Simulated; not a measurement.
## Electron–phonon scattering in LaCoSi (P4/nmm)

The plan: relax LaCoSi (P4/nmm), check its phonons, and, if the lattice is stable, compute its Eliashberg function and ρ(T).

Program: an electronic-structure code. Level of theory: DFT PBEsol, scalar-relativistic, plane waves, PAW; PAW set soft_1. Results are calculated unless marked as measured.

**Measured values to reproduce.**

“Temperature - pressure phase diagram of CeCoSi: Pressure induced high-temperature phase” (2013, arxiv:1311.0130) quotes from earlier work for LaCoSi (reference compound for phonon subtraction): Sommerfeld coefficient γ (electronic specific heat coefficient of the nonmagnetic reference) 14.5 mJ/(mol K²).

## 1. Set-up

Symmetry: P4/nmm, No. 129, tetragonal system. The conventional cell has a = 4.061 Å, b = 4.061 Å, c = 7.304 Å, α = 90.00°, β = 90.00°, γ = 90.00°. La has 4 Co at 3.01 Å and 5 Si at 3.08 to 3.35 Å nearest. Nearest to Co lie 4 Si at 2.32 Å and 4 Co at 2.87 Å and 4 La at 3.01 Å. Nearest to Si lie 4 Co at 2.32 Å and 5 La at 3.08 to 3.35 Å. Farther neighbours are not listed.

## 2. Relaxing cell and atoms

Lattice constant and positions set the bands and the force constants, so the cell is relaxed first.

The input, input.yaml:

```yaml
crystal:
  lattice:
    - [4.06113066, 0.0, 0.0]
    - [0.0, 4.06113066, 0.0]
    - [0.0, 0.0, 7.30427839]
  atoms:
    - { symbol: La, position: [0.0, 0.5, 0.30481981] }
    - { symbol: La, position: [0.5, 0.0, 0.69518019] }
    - { symbol: Co, position: [0.0, 0.0, 0.0], spin: 0.4 }
    - { symbol: Co, position: [0.5, 0.5, 0.0], spin: 0.4 }
    - { symbol: Si, position: [0.0, 0.5, 0.84599804] }
    - { symbol: Si, position: [0.5, 0.0, 0.15400196] }
kpoints:
  mp_grid: { grid: [6, 6, 4] }
hamiltonian:
  xc: pbesol
  pseudopotentials: { kind: paw, paw: { folder: soft_1 }, xc_functional: pbe }
scf:
  occupations: { method: gaussian, width: 0.1 }
output:
  forces: true
  stress: true
  eigenvalues: true
  populations: true
magnetization:
  spin_polarized: true
relax:
  adjacent_minimum: "off"
  f_tol: 0.005
  max_steps: 80
  cell: { stress_tol: 0.05 }
```

On the command line:

```console
$ dft run input.yaml --threads 8 --pin off --max-ram 20480MiB --backend cpu --events-out ev --progress --plain --runs-dir out
```

Numbers of over 12 decimals in the logs are rounded to 6 here.

The program printed:

```text
La: projections on atomic orbitals take those of the free atom [Kr 4d10] 4f0 5s2 5p6 5d1 6s2, of charge +0.00 (hamiltonian.pseudopotentials.projection_atoms); the dataset's partial waves leave at most 1.9e-5 of an orbital's norm unspanned inside its sphere
Engine: dft, x86_64-unknown-linux-gnu
Pseudopotentials: kind: paw
Pseudopotential: La, paw, valence charge 11, recommended cutoff 420 eV (normal), soft_1/La.paw
Pseudopotential: Co, paw, valence charge 17, recommended cutoff 420 eV (normal), soft_1/Co.paw
Pseudopotential: Si, paw, valence charge 4, recommended cutoff 420 eV (normal), soft_1/Si.paw
Functional definition: PBEsol
  exchange = pbesol_x
  correlation = pbesol_c
Crystal: 6 atoms, lattice volume = 120.468 Å³
Basis set: ecut = 420 eV, 2377 PW (Γ), exchange–correlation on 60×60×100 points (8 copies of the dense FFT grid, shifted against one another)
Bands: 39, of which v1, the nominal top of the filled ones, is band 32 counted from 1 (31 counted from 0)
Symmetry: 16 space group operations
Space group: P4/nmm (ITA 129), of the structure as read, at distance tolerance 4.9e-5 Å
Magnetic group: BNS 129.411 (UNI 1071), of the structure as read, at distance tolerance 4.9e-5 Å
k-points: 30 of 144
Non-local potential: La, projectors of the file, l = 0: 3, l = 1: 2, l = 2: 2, l = 3: 3
Non-local potential: Co, projectors of the file, l = 0: 3, l = 1: 2, l = 2: 3, l = 3: 1
Non-local potential: Si, projectors of the file, l = 0: 2, l = 1: 2, l = 2: 1
PAW form: soft (Blöchl's): semilocal exchange-correlation on the pseudo side does not see the compensation charge
PAW frozen core: La, regenerated for the run's functional, and the local potential with it (the file was generated under x = pbe(κ = 0.804, μ = 0.219515), c = pbe(β = 0.066725))
PAW frozen core: Co, regenerated for the run's functional, and the local potential with it (the file was generated under x = pbe(κ = 0.804, μ = 0.219515), c = pbe(β = 0.066725))
PAW frozen core: Si, regenerated for the run's functional, and the local potential with it (the file was generated under x = pbe(κ = 0.804, μ = 0.219515), c = pbe(β = 0.066725))
PAW one-centre angular grid: La, 590 points (default); XC on 64 Gauss nodes
PAW one-centre angular grid: Co, 590 points (default); XC on 64 Gauss nodes
PAW one-centre angular grid: Si, 110 points (default); XC on 64 Gauss nodes
Initial density: superposition of atomic densities (chi_scale 0.1, normalization cell, long waves kept (reshape's long-wave potential 0.10 eV rms))
Starting moments: Σ|m| = 0.8 μB on 2 of 6 sites
Initial wavefunctions: pseudopotential atomic-orbital guess
Functional: x = pbesol(κ = 0.804, μ = 0.123457), c = pbesol(β = 0.046)
SCF iter   1: F=—  HF=-23761.667316 eV  |F-HF|=—  |Δ(HF+E_count)|=         —  Δρ=1.00e-1 (↑1.00e-1 ↓8.48e-2)  dr2=3.63e1  dr2_m=7.87e-2  M=0.221 μB ∫|m|=0.707 μB  β_m=0.30  ethr=3.10e-3  ⟨swp⟩=7.4  Hψ=10180  notcnv=0
Mixer restart at iter 1: flushing history
preconditioner: auto → Kerker (q_TF=auto, 2.455 Å⁻¹)  [metal: Δε(μ)=0.027 eV  Ē_g=7.933 eV  σ=0.100 eV  W_gap=0.15  n_scr=36 (ndim 8)  ℏωp=22.4 eV  f_vac=0.000  D(μ)=3.64/eV (n_scr^D=28)]
spin=Collinear: Kerker preconditioning applied to the charge; magnetization (m = ρ↑ − ρ↓) channel mixes plain (no charge-response kernel on spin).
SCF iter   2: F=—  HF=-23751.366369 eV  |F-HF|=—  |Δ(HF+E_count)|=    1.03e1  Δρ=2.92e-2 (↑2.90e-2 ↓2.92e-2)  dr2=2.07e0  dr2_m=2.14e-2  M=0.489 μB ∫|m|=0.814 μB  β_m=0.27  ethr=3.10e-3  ⟨swp⟩=5.5  Hψ=6835  notcnv=0  defer=70
SCF iter   3: F=—  HF=-23753.055510 eV  |F-HF|=—  |Δ(HF+E_count)|=    1.69e0  Δρ=1.56e-2 (↑1.36e-2 ↓1.56e-2)  dr2=6.27e-1  dr2_m=1.29e-2  M=0.468 μB ∫|m|=0.804 μB  β_m=0.63  ethr=3.10e-3  ⟨swp⟩=3.0  Hψ=4158  notcnv=0  defer=100
SCF iter   4: F=—  HF=-23755.525523 eV  |F-HF|=—  |Δ(HF+E_count)|=    2.47e0  Δρ=2.79e-2 (↑2.79e-2 ↓2.08e-2)  dr2=3.43e0  dr2_m=1.91e-2  M=0.648 μB ∫|m|=0.865 μB  β_m=0.71  ethr=9.80e-4  ⟨swp⟩=3.9  Hψ=3966  notcnv=0  defer=100  recentre
SCF iter   5: F=—  HF=-23755.990584 eV  |F-HF|=—  |Δ(HF+E_count)|=   4.65e-1  Δρ=9.42e-3 (↑9.42e-3 ↓6.51e-3)  dr2=5.30e-1  dr2_m=5.56e-3  M=0.643 μB ∫|m|=0.914 μB  β_m=0.90  ethr=9.80e-4  ⟨swp⟩=3.8  Hψ=3902  notcnv=0  defer=98
SCF iter   6: F=—  HF=-23756.178893 eV  |F-HF|=—  |Δ(HF+E_count)|=   1.88e-1  Δρ=3.23e-3 (↑2.83e-3 ↓3.23e-3)  dr2=4.27e-2  dr2_m=1.50e-4  M=0.692 μB ∫|m|=1.032 μB  β_m=0.94  ethr=8.28e-4  ⟨swp⟩=4.5  Hψ=4533  notcnv=0  defer=101
SCF iter   7: F=—  HF=-23756.198181 eV  |F-HF|=—  |Δ(HF+E_count)|=         —  Δρ=1.39e-3 (↑1.08e-3 ↓1.39e-3)  dr2=8.50e-3  dr2_m=5.96e-5  M=0.684 μB ∫|m|=1.043 μB  β_m=0.94  ethr=6.67e-5  ⟨swp⟩=2.7  Hψ=3460  notcnv=0  defer=101
Mixer restart at iter 7: flushing history
SCF iter   8: F=—  HF=-23756.201702 eV  |F-HF|=—  |Δ(HF+E_count)|=   3.52e-3  Δρ=2.90e-3 (↑2.90e-3 ↓2.53e-3)  dr2=2.19e-2  dr2_m=4.23e-5  M=0.688 μB ∫|m|=1.049 μB  β_m=0.57  ethr=1.33e-5  ⟨swp⟩=2.6  Hψ=4579  notcnv=0  defer=101  recentre
SCF iter   9: F=—  HF=-23756.199824 eV  |F-HF|=—  |Δ(HF+E_count)|=   1.88e-3  Δρ=9.55e-4 (↑9.24e-4 ↓9.55e-4)  dr2=4.75e-3  dr2_m=7.02e-6  M=0.680 μB ∫|m|=1.046 μB  β_m=0.51  ethr=1.33e-5  ⟨swp⟩=2.1  Hψ=4450  notcnv=0  defer=101
SCF iter  10: F=—  HF=-23756.199961 eV  |F-HF|=—  |Δ(HF+E_count)|=   1.37e-4  Δρ=1.78e-4 (↑1.78e-4 ↓1.33e-4)  dr2=6.99e-5  dr2_m=9.24e-7  M=0.681 μB ∫|m|=1.049 μB  β_m=0.76  ethr=7.43e-6  ⟨swp⟩=2.0  Hψ=3293  notcnv=0  defer=99
SCF iter  11: F=—  HF=-23756.200010 eV  |F-HF|=—  |Δ(HF+E_count)|=   4.90e-5  Δρ=1.10e-4 (↑1.10e-4 ↓4.48e-5)  dr2=1.78e-5  dr2_m=1.39e-6  M=0.682 μB ∫|m|=1.051 μB  β_m=0.88  ethr=1.09e-7  ⟨swp⟩=2.0  Hψ=3730  notcnv=0  defer=98
SCF iter  12: F=—  HF=-23756.200016 eV  |F-HF|=—  |Δ(HF+E_count)|=   5.99e-6  Δρ=4.70e-5 (↑4.70e-5 ↓6.64e-6)  dr2=4.12e-6  dr2_m=5.06e-7  M=0.682 μB ∫|m|=1.052 μB  β_m=0.94  ethr=2.77e-8  ⟨swp⟩=2.0  Hψ=3221  notcnv=0  defer=98
SCF iter  13: F=—  HF=-23756.200016 eV  |F-HF|=—  |Δ(HF+E_count)|=   2.26e-7  Δρ=1.99e-5 (↑1.99e-5 ↓7.47e-6)  dr2=1.04e-6  dr2_m=4.56e-8  M=0.682 μB ∫|m|=1.053 μB  β_m=0.96  ethr=6.44e-9  ⟨swp⟩=1.6  Hψ=2794  notcnv=0  defer=98
SCF iter  14: F=—  HF=-23756.200016 eV  |F-HF|=—  |Δ(HF+E_count)|=  4.00e-10  Δρ=7.78e-6 (↑7.78e-6 ↓5.51e-6)  dr2=2.10e-7  dr2_m=1.90e-9  M=0.682 μB ∫|m|=1.053 μB  β_m=0.98  ethr=1.63e-9  ⟨swp⟩=1.6  Hψ=2593  notcnv=0  defer=98
SCF iter  15: F=—  HF=-23756.200016 eV  |F-HF|=—  |Δ(HF+E_count)|=   2.63e-9  Δρ=1.64e-6 (↑1.64e-6 ↓4.31e-7)  dr2=5.52e-9  dr2_m=5.53e-10  M=0.682 μB ∫|m|=1.053 μB  β_m=0.99  ethr=3.29e-10  ⟨swp⟩=2.0  Hψ=3310  notcnv=0  defer=98
[...]
Initial wavefunctions: pseudopotential atomic-orbital guess (no wavefunctions were taken with the density)
iter 1 solved again at ethr=1.94e-6 eV; its pass at ethr=3.10e-3 eV (dr2=1.24e-3 eV) is discarded
SCF iter   1: F=—  HF=-23756.269302 eV  |F-HF|=—  |Δ(HF+E_count)|=         —  Δρ=5.39e-5 (↑5.39e-5 ↓4.81e-5)  dr2=1.26e-5  dr2_m=2.29e-8  M=0.427 μB ∫|m|=0.684 μB  β_m=0.65  ethr=1.94e-6  ⟨swp⟩=3.1  Hψ=17293  notcnv=0
preconditioner: auto → Kerker (q_TF=auto, 2.165 Å⁻¹)  [metal: Δε(μ)=0.071 eV  Ē_g=7.774 eV  σ=0.100 eV  W_gap=0.38  n_scr=16 (ndim 8)  ℏωp=23.0 eV  f_vac=0.000  D(μ)=2.19/eV (n_scr^D=16)]
spin=Collinear: Kerker preconditioning applied to the charge; magnetization (m = ρ↑ − ρ↓) channel mixes plain (no charge-response kernel on spin).
SCF iter   2: F=—  HF=-23756.269295 eV  |F-HF|=—  |Δ(HF+E_count)|=   7.79e-6  Δρ=2.10e-5 (↑1.82e-5 ↓2.10e-5)  dr2=1.05e-6  dr2_m=3.75e-9  M=0.427 μB ∫|m|=0.684 μB  β_m=0.50  ethr=1.98e-8  ⟨swp⟩=2.0  Hψ=4111  notcnv=0
SCF iter   3: F=—  HF=-23756.269297 eV  |F-HF|=—  |Δ(HF+E_count)|=   2.66e-6  Δρ=1.35e-5 (↑1.35e-5 ↓1.23e-5)  dr2=5.99e-7  dr2_m=8.02e-10  M=0.427 μB ∫|m|=0.684 μB  β_m=0.47  ethr=1.64e-9  ⟨swp⟩=2.0  Hψ=4287  notcnv=0
SCF iter   4: F=—  HF=-23756.269297 eV  |F-HF|=—  |Δ(HF+E_count)|=   4.51e-7  Δρ=9.06e-6 (↑9.06e-6 ↓8.91e-6)  dr2=2.66e-7  dr2_m=9.79e-11  M=0.427 μB ∫|m|=0.684 μB  β_m=0.73  ethr=9.35e-10  ⟨swp⟩=2.0  Hψ=3139  notcnv=0
SCF iter   5: F=—  HF=-23756.269298 eV  |F-HF|=—  |Δ(HF+E_count)|=   1.16e-6  Δρ=1.25e-5 (↑1.25e-5 ↓1.16e-5)  dr2=6.94e-7  dr2_m=2.89e-10  M=0.427 μB ∫|m|=0.684 μB  β_m=0.87  ethr=4.15e-10  ⟨swp⟩=2.0  Hψ=2932  notcnv=0  recentre
SCF iter   6: F=—  HF=-23756.269299 eV  |F-HF|=—  |Δ(HF+E_count)|=   8.57e-7  Δρ=8.95e-6 (↑8.95e-6 ↓8.75e-6)  dr2=3.64e-7  dr2_m=4.81e-11  M=0.427 μB ∫|m|=0.684 μB  β_m=0.93  ethr=4.15e-10  ⟨swp⟩=2.0  Hψ=3198  notcnv=0
SCF iter   7: F=—  HF=-23756.269300 eV  |F-HF|=—  |Δ(HF+E_count)|=   6.94e-7  Δρ=1.33e-6 (↑6.36e-7 ↓1.33e-6)  dr2=4.03e-9  dr2_m=1.32e-10  M=0.427 μB ∫|m|=0.684 μB  β_m=0.97  ethr=4.15e-10  ⟨swp⟩=3.4  Hψ=4728  notcnv=0
SCF iter   8: F=—  HF=-23756.269300 eV  |F-HF|=—  |Δ(HF+E_count)|=   2.48e-9  Δρ=5.43e-7 (↑5.43e-7 ↓5.35e-8)  dr2=4.72e-10  dr2_m=7.79e-11  M=0.427 μB ∫|m|=0.684 μB  β_m=0.98  ethr=6.29e-12  ⟨swp⟩=2.8  Hψ=4662  notcnv=0
SCF iter   9: F=—  HF=-23756.269300 eV  |F-HF|=—  |Δ(HF+E_count)|=  5.71e-10  Δρ=1.26e-7 (↑4.27e-8 ↓1.26e-7)  dr2=3.61e-11  dr2_m=2.49e-12  M=0.427 μB ∫|m|=0.684 μB  β_m=0.94  ethr=1.00e-12  ⟨swp⟩=2.5  Hψ=4109  notcnv=0
SCF iter  10: F=—  HF=-23756.269300 eV  |F-HF|=—  |Δ(HF+E_count)|=  3.64e-12  Δρ=5.90e-8 (↑3.85e-8 ↓5.90e-8)  dr2=1.23e-11  dr2_m=1.28e-13  M=0.427 μB ∫|m|=0.684 μB  β_m=0.95  ethr=1.00e-12  ⟨swp⟩=1.0  Hψ=2340  notcnv=0
SCF iter  11: F=—  HF=-23756.269300 eV  |F-HF|=—  |Δ(HF+E_count)|=  2.18e-11  Δρ=1.18e-7 (↑1.18e-7 ↓1.08e-7)  dr2=7.75e-11  dr2_m=3.65e-14  M=0.427 μB ∫|m|=0.684 μB  β_m=0.97  ethr=1.00e-12  ⟨swp⟩=1.0  Hψ=2340  notcnv=0
SCF iter  12: F=-23756.269300 eV  HF=-23756.269300 eV  |F-HF|=2.91e-11  |Δ(HF+E_count)|=  7.28e-12  Δρ=8.06e-8 (↑8.06e-8 ↓7.49e-8)  dr2=3.28e-11  dr2_m=1.20e-14  M=0.427 μB ∫|m|=0.684 μB  ethr=1.00e-12  ⟨swp⟩=3.9  Hψ=7737  notcnv=0
SCF 8 converged in 12 iterations: F = -23756.269300 eV  dr2 = 3.28e-11
relax step   8: F+E_penalty+E_count = -23756.26929963 eV  Δ(F+E_penalty+E_count) = +1.101e-3 eV  max|allowed force component| = 3.133e-4 eV/Å  Δτ_max = 0.0000 Å  P = +0.008 GPa  Ω = 114.347 Å³  stress off target by 9.48e-3 GPa  SCF on the basis re-selected at this cell (its energy is not comparable with the rows above)  (12 SCF iters)
basis re-selected at this cell: Δ(F+E_penalty+E_count) = +1.101e-3 eV, ΔP = -0.002 GPa vs the last step (what re-selecting the basis moved, of the pressure what is left beyond the Pulay correction that the steps carried, after the strain that the cell walked since its last selection, with what the two solves' SCF thresholds leave and, on support functions, any second-order correction that the steps lacked; it is no measure of the basis error at this ecutwfc). The dense FFT grid was sized anew with the basis: this SCF ran on 27×27×50 points, the steps before it on 30×30×50, so part of this shift can come from that change (see relax.cell in the input reference). [rest of the remark cut]
SCF converged after 12 iterations
Magnetization: 0.4270 μB (32.2135 up, 31.7865 down)
Absolute magnetization: 0.6839 μB (∫|ρ↑−ρ↓|, with the PAW one-centre terms)
Spin contamination: 0.0357 ħ² per cell (⟨S²⟩ above its minimum at these occupations)
Per-site moments (μB) at R_I (Å): [(-0.014457, 1.245760), (-0.014457, 1.245760), (0.274382, 0.949675), (0.274382, 0.949675), (-0.00700953, 0.949675), (-0.00700953, 0.949675)]
Free energy (F): -23756.269300 eV
Harris-Foulkes:  -23756.269300 eV  (|F-HF|=2.91e-11)
Internal energy: -23756.258362 eV  (E = F + TS)
E sigma→0 (E₀):  -23756.263831 eV
Entropy (-TS):   -0.010938 eV (-1.823 meV/atom)
Fermi energy:    13.120787 eV
--- Per-component energies (eV) ---
  E_band       = -649.189825
  E_kinetic    = 1053.775169
  E_local      = -10611.490073  (includes V_loc(G=0)·N_el)
  E_nonlocal   = 1097.371376
  E_hartree    = 4854.363975
  E_xc         = -586.001035
  E_vxc        = -631.163147  (∫ρ·V_xc dr)
  E_paw        = -14734.162566  (= ΣΔE_a)
  E_vpaw       = -1266.410354  (= ΣTr[D̂ρ^β])
  E_aug_tail   = 0.000028  (compensation charges beyond the density's cutoff)
  E_ewald      = -4830.893269
  E_core_change = 0.778033  (= ΣΔE_core)
  E_smearing   = -0.010938  (= −TS)
  E_closure    = 0.000000  (closes the sum)
  Σ components = -23756.269300   (vs F -23756.269300, Δ=0.00e0)
--- Forces (eV/Å), atoms counted from 1 ---
  atom   1  La     0.00000000     0.00000000     0.00031326
  atom   2  La     0.00000000     0.00000000    -0.00031326
  atom   3  Co     0.00000000     0.00000000     0.00000000
  atom   4  Co    -0.00000000     0.00000000    -0.00000000
  atom   5  Si    -0.00000000     0.00000000    -0.00022279
  atom   6  Si     0.00000000     0.00000000     0.00022279
  max |Σ_I F_I| component: 5.42e-20 eV/Å
--- Stress (GPa, compression-positive) ---
        0.007245      -0.000000      -0.000000
       -0.000000       0.007245       0.000000
       -0.000000       0.000000       0.009483
  P = ⅓ Tr σ = 0.0080 GPa (0.080 kbar)
--- Band table (eV; the first three rows and the last of 60) ---
  k-point 0 ↑: bands = [... 28 lower, 12.1507, 12.2847, 12.5225, 12.9360, 13.0540, 13.1705, 14.4351, 14.8196, ... 3 higher]
  k-point 1 ↑: bands = [... 28 lower, 12.2067, 12.2067, 12.3513, 12.5225, 13.4831, 13.7489, 14.8727, 14.8903, ... 3 higher]
  k-point 2 ↑: bands = [... 28 lower, 12.1595, 12.2655, 12.2655, 12.5225, 13.7975, 14.0507, 14.9042, 14.9042, ... 3 higher]
  k-point 29 ↓: bands = [... 28 lower, 11.8471, 11.8471, 12.0635, 12.0635, 13.4764, 13.4764, 14.3420, 14.3420, ... 3 higher]
--- Relaxed structure (7 steps of the walk, 7 accepted, 1 SCFs on fresh bases) ---
  F+E_penalty+E_count = -23756.26929963 eV   max|allowed force component| = 3.133e-4 eV/Å   (the final SCF, on the basis selected at the relaxed cell)
  cell:  # Å, volume = 114.3470 Å³
    - [3.976354, 0, 0.0]
    - [0, 3.976354, 0.0]
    - [0.0, 0.0, 7.231939]
  atoms:
    - { symbol: La, position: [0, 0.500000, 0.314336] }
    - { symbol: La, position: [0.500000, 0, 0.685664] }
    - { symbol: Co, position: [0, 0, 0] }
    - { symbol: Co, position: [0.500000, 0.500000, 0] }
    - { symbol: Si, position: [0, 0.500000, 0.839489] }
    - { symbol: Si, position: [0.500000, 0, 0.160511] }
--- Löwdin populations: 6 sites ---
  site symbol       q [e]    m [muB]
     0     La     11.0837    -0.0372
     1     La     11.0837    -0.0372
     2     Co     16.4345     0.2752
     3     Co     16.4345     0.2752
     4     Si      4.2466    -0.0144
     5     Si      4.2466    -0.0144
  spilling = 0.007350 (of n_electrons = 64.000000)
```

The job ended after 18 s (8 threads of INTEL XEON PLATINUM 8581C at 2.30GHz (Emerald Rapids), shared host; peak memory 0.83 GiB; 2.1 min of CPU time).

Relaxation path:

```tsv
step	energy less that of the first step (eV)	largest force component (eV/Å)	pressure (GPa)	volume (Å³)
1	0.0000	0.1109	-2.69	120.47
2	-0.0288	0.1945	1.31	110.07
3	-0.0658	0.0723	-0.38	115.09
4	-0.0676	0.0838	-0.78	115.04
5	-0.0702	0.0153	-0.13	114.39
6	-0.0704	0.0142	-0.03	114.35
7	-0.0704	0.0002	0.01	114.35
8*	-0.0693	0.0003	0.01	114.35
```

Relaxation steps marked * repeat the geometry before them on a plane-wave basis chosen anew for their cell, so energy and pressure can jump there.

Forces are held to the 16 operations that the run works with; a distortion that breaks them can't arise in this run.

```tsv
conventional cell, symmetrised	before	after	change
a (Å)	4.061	3.976	-2.1 %
b (Å)	4.061	3.976	-2.1 %
c (Å)	7.304	7.232	-1.0 %
volume (Å³/atom)	20.08	19.06	-5.1 %
```

The atoms that moved most (Å, as changes of fractional coordinates times the final cell):

```tsv
atom	dx	dy	dz	length
La1	0.000	0.000	0.069	0.069
La2	0.000	0.000	-0.069	0.069
Si5	0.000	0.000	-0.047	0.047
Si6	0.000	0.000	0.047	0.047
```

The relaxed structure:

```xyz
6
Lattice="3.9764 0.0000 0.0000 0.0000 3.9764 0.0000 0.0000 0.0000 7.2319" Properties=species:S:1:pos:R:3 pbc="T T T"
La    0.0000    1.9882    2.2733
La    1.9882    0.0000    4.9587
Co    0.0000    0.0000    0.0000
Co    1.9882    1.9882    0.0000
Si    0.0000    1.9882    6.0711
Si    1.9882    0.0000    1.1608
```

This step gave:

```
magnetization          : 0.4270 μB
absolute magnetization : 0.6839 μB
site moments           : -0.01446, -0.01446, 0.2744, 0.2744, -0.007010, -0.007010 μB
pressure               : 0.007991 GPa
volume per atom        : 19.06 Å³/atom
metallic on mesh       : yes
gap on the k-mesh      : 0 eV
```

The largest force is now 3.1e-4 eV/Å and the largest stress component 0.0095 GPa.

## 3. Relaxing tightly for phonons

Residual forces and stress shift phonon frequencies, so the cell is relaxed again, with tight thresholds and the mesh and smearing of this input.

input.yaml, the sections that differ from step 2:

```yaml
crystal:
  lattice:
    - [3.9763544418, 0.0, 0.0]
    - [0.0, 3.9763544418, 0.0]
    - [0.0, 0.0, 7.231939387]
  atoms:
    - { symbol: La, position: [0.0, 0.5, 0.314335814] }
    - { symbol: La, position: [0.5, 0.0, 0.685664186] }
    - { symbol: Co, position: [0.0, 0.0, 0.0], spin: 0.3 }
    - { symbol: Co, position: [0.5, 0.5, 0.0], spin: 0.3 }
    - { symbol: Si, position: [0.0, 0.5, 0.8394885877] }
    - { symbol: Si, position: [0.5, 0.0, 0.1605114123] }
kpoints:
  mp_grid: { grid: [8, 8, 4] }
scf:
  occupations: { method: gaussian, width: 0.15 }
relax:
  adjacent_minimum: "off"
  f_tol: 0.001
  max_steps: 60
  cell: { stress_tol: 0.01 }
# hamiltonian, output, magnetization: as in step 2
```

The program printed:

```text
[the first part of the log is left out]
  max |Σ_I F_I| component: 6.78e-21 eV/Å
--- Stress (GPa, compression-positive) ---
        0.001034      -0.000000       0.000000
       -0.000000       0.001034       0.000000
        0.000000       0.000000      -0.001308
  P = ⅓ Tr σ = 0.0003 GPa (0.003 kbar)
--- Band table (eV; the first three rows and the last of 90) ---
[...]
--- Relaxed structure (6 steps of the walk, 6 accepted, 1 SCFs on fresh bases) ---
[...]
cell:  # Å, volume = 114.4966 Å³
    - [3.985877, 0, 0]
    - [0, 3.985877, 0]
    - [0, 0, 7.206842]
  atoms:
    - { symbol: La, position: [0, 0.5, 0.314355] }
    - { symbol: La, position: [0.5, 0, 0.685645] }
    - { symbol: Co, position: [0, 0, 0] }
    - { symbol: Co, position: [0.5, 0.5, 0] }
    - { symbol: Si, position: [0, 0.5, 0.839710] }
    - { symbol: Si, position: [0.5, 0, 0.160290] }
--- Löwdin populations: 6 sites ---
  site symbol       q [e]    m [muB]
     0     La     11.0812    -0.0323
     1     La     11.0812    -0.0323
     2     Co     16.4341     0.3240
     3     Co     16.4341     0.3240
     4     Si      4.2505    -0.0132
     5     Si      4.2505    -0.0132
  spilling = 0.007319 (of n_electrons = 64.000000)
```

Elapsed: 20 s, on 8 threads; peak memory 0.86 GiB; 2.3 min of CPU time.

Step by step:

```tsv
step	energy less that of the first step (eV)	largest force component (eV/Å)	pressure (GPa)	volume (Å³)
1	0.0000	0.0279	0.13	114.35
2	-0.0003	0.0190	-0.07	114.59
3	-0.0004	0.0070	-0.01	114.55
4	-0.0005	0.0036	0.02	114.48
5	-0.0005	0.0036	-0.02	114.52
6	-0.0005	0.0001	0.00	114.50
7	-0.0005	0.0001	0.00	114.50
```

The log counts 1 steps on a newly chosen plane-wave basis, not all of them marked here; energy and pressure can jump at such steps.

```tsv
conventional cell, symmetrised	before	after	change
a (Å)	3.976	3.986	+0.2 %
b (Å)	3.976	3.986	+0.2 %
c (Å)	7.232	7.207	-0.3 %
volume (Å³/atom)	19.06	19.08	+0.1 %
```

Final coordinates:

```xyz
6
Lattice="3.9859 0.0000 0.0000 0.0000 3.9859 0.0000 0.0000 0.0000 7.2068" Properties=species:S:1:pos:R:3 pbc="T T T"
La    0.0000    1.9929    2.2655
La    1.9929    0.0000    4.9413
Co    0.0000    0.0000    0.0000
Co    1.9929    1.9929    0.0000
Si    0.0000    1.9929    6.0517
Si    1.9929    0.0000    1.1552
```

Numbers from this step:

```
magnetization          : 0.5350 μB
absolute magnetization : 0.7759 μB
site moments           : -0.01287, -0.01287, 0.3233, 0.3233, -0.006873, -0.006873 μB
pressure               : 2.53e-4 GPa
volume per atom        : 19.08 Å³/atom
```

The largest force is now 9.9e-5 eV/Å and the largest stress component 0.0013 GPa, small enough for phonons.

[end of part 1 of 4]

[Logs are printed without paths, hosts, clocks, repeated set-up lines and the standing remarks that a program may print on its own settings, such as how far it seeks lower states.]

[Hosts, paths, dates, database ids (printed as entryN), source tags and the programs' standing remarks are cut or masked in the printed files.]
